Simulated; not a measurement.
## GaN (F-43m): pressure against volume, fitted and tested on a withheld row

System: GaN (F-43m), 1 N and 1 Ga in the cell. From the study “Phonons of GaN (F-43m) against volume”.

Method: DFT PBE, scalar-relativistic, plane waves, PAW; PAW set soft_1. Settings shared by all rows: cutoff 420 eV. Only the zone centre was solved, so an instability at another wavevector cannot show here.

Each row is one cell with its response, relaxed at fixed volume as far as symmetry leaves anything free; energies are extrapolated to zero smearing, and E0 is that at rest; shape and atoms are relaxed in each cell where symmetry leaves them free.

The table, with one value held back:

```csv
volume (Å³/atom),pressure (GPa)
10.589,22.80
10.824,17.20
11.06,12.18
11.295,7.68
11.53,3.63
11.648,1.77
11.765,0.01
12.001,-3.25
12.236,?
12.471,-8.78
```

Fit the rows given and predict the pressure at volume = 12.236 Å³/atom.

**Law.** The bulk modulus is B = −dP/d ln V, and it changes with volume, so the pressure is fitted as a parabola in u = ln(V/11.648). In symbols, P = c0 + c1 u + c2 u², with pressure in GPa.

**Fit.** Least squares on 9 rows gives c0 = 1.7452, c1 = -181.346 and c2 = 407.841.

```csv
volume (Å³/atom),u,computed,fit,computed − fit
10.589,-0.095319,22.80,22.736,0.064
10.824,-0.073369,17.20,17.246,-0.046
11.06,-0.051799,12.18,12.233,-0.053
11.295,-0.030774,7.68,7.712,-0.032
11.53,-0.010182,3.63,3.634,-0.004
11.648,0,1.77,1.745,0.025
11.765,0.0099945,0.01,-0.027,0.037
12.001,0.029855,-3.25,-3.305,0.055
12.471,0.068271,-8.78,-8.735,-0.045
```

At V = 11.648, where u = 0, the slope gives B = −dP/d ln V = 181 GPa. The fit crosses zero pressure at u = 0.00984, V = 11.76 Å³/atom.

**Prediction.** At volume = 12.236 Å³/atom, u = 0.049248, so the law predicts -6.197 GPa. The computed value is -6.16 GPa, 0.037 above the prediction (0.6 % of it). The row lies between fitted rows, so this is an interpolation. The miss is about equal to the rms residual of the fit, 0.044.

Wall times in the study that this comes from, which may hold more runs than are used here (PBE, GaN, 2 atoms, cutoff 420 eV), all on 4 threads of Arm Neoverse V1, shared host:

| run | k-mesh | runs | wall time |
| --- | --- | --- | --- |
| cell relaxation | 10×10×10 | 1 | 4.3 s |
| cell relaxation | 16×16×16 | 1 | 3.3 s |
| DFPT phonons and Raman tensors | 16×16×16 | 1 | 3.2 min |
| SCF | 16×16×16 | 9 | 1.3 to 1.4 s each |
| DFPT phonons | 16×16×16 | 9 | 46 to 47 s each |

[Logs are printed without paths, hosts, clocks, repeated set-up lines and the standing remarks that a program may print on its own settings, such as how far it seeks lower states.]

[Hosts, paths, dates, database ids (printed as entryN), source tags and the programs' standing remarks are cut or masked in the printed files.]
